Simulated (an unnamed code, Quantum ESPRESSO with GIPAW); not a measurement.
# C_Q, η_Q and the second-order shift of 47Ti in K2TiF6

A plane-wave PAW calculation (PBEsol, the unnamed code) gives this electric field gradient, in 10²¹ V/m² and Cartesian axes, at one Ti site of K2TiF6 (atom 1; TiF6; site symmetry -3m):

```
     -0.6131        0.0000        0.0000
      0.0000       -0.6131        0.0000
      0.0000        0.0000        1.2262
```

47Ti has spin 5/2, Q = 0.302 barn and |γ|/2π = 2.4041 MHz/T. The cell is the P-3m1 form of a database entry, atoms relaxed, static and at 0 K. The PAW files were made for PBE.

**Task.** Find C_Q, η_Q and ν_Q, and the shift and width of the central transition under fast MAS at 9.4 T and 11.7 T.

1. The tensor is symmetric and traceless. Its eigenvalues, ordered by size, are V_xx = -0.6131, V_yy = -0.6131 and V_zz = 1.2262.

2. η_Q = (V_xx − V_yy)/V_zz = 0.000.

3. C_Q = eQV_zz/h. One unit of 10²¹ V/m² with one barn gives 24.18 MHz, so C_Q = 24.18 × 0.302 × 1.2262 = 8.954 MHz. A spectrum shows its size, not its sign.

4. ν_Q = 3C_Q/[2I(2I−1)] = 1.343 MHz in size, and P_Q = |C_Q|√(1 + η²/3) = 8.954 MHz.

5. The resonances lie at ν0 = 22.60 and 28.13 MHz, so ν_Q/ν0 is 0.059 at most and second order holds. The centre of gravity moves by δ_Q = −(3/40)(P_Q/ν0)² F × 10⁶ ppm, with F = [I(I+1) − 3/4]/[I²(2I−1)²] = 0.08: -942 ppm at 9.4 T and -608 ppm at 11.7 T.

6. Summing the second-order term over orientations gives a full width of 2018 ppm (46 kHz) and 1303 ppm (37 kHz). In ppm both fall as 1/B²: (9.4/11.7)² = 0.645. The spinning rate must pass the static width for this shape to show cleanly.

Run time: 2.6 s on 4 threads of Arm Neoverse V2, shared host (unnamed code, SCF and fields at the nuclei, PBEsol, K2TiF6, 9 atoms, k-mesh 4×4×4, cutoff 420 eV).

[Banner, clock, file and message-heading lines were taken out of the pw.x and gipaw.x logs.]

[Logs are printed without paths, hosts, clocks, repeated set-up lines and the standing remarks that a program may print on its own settings, such as how far it seeks lower states.]

[Hosts, paths, dates, database ids (printed as entryN), source tags and the programs' standing remarks are cut or masked in the printed files.]

[This study's Quantum ESPRESSO runs used a patched development version (8.0dev).]
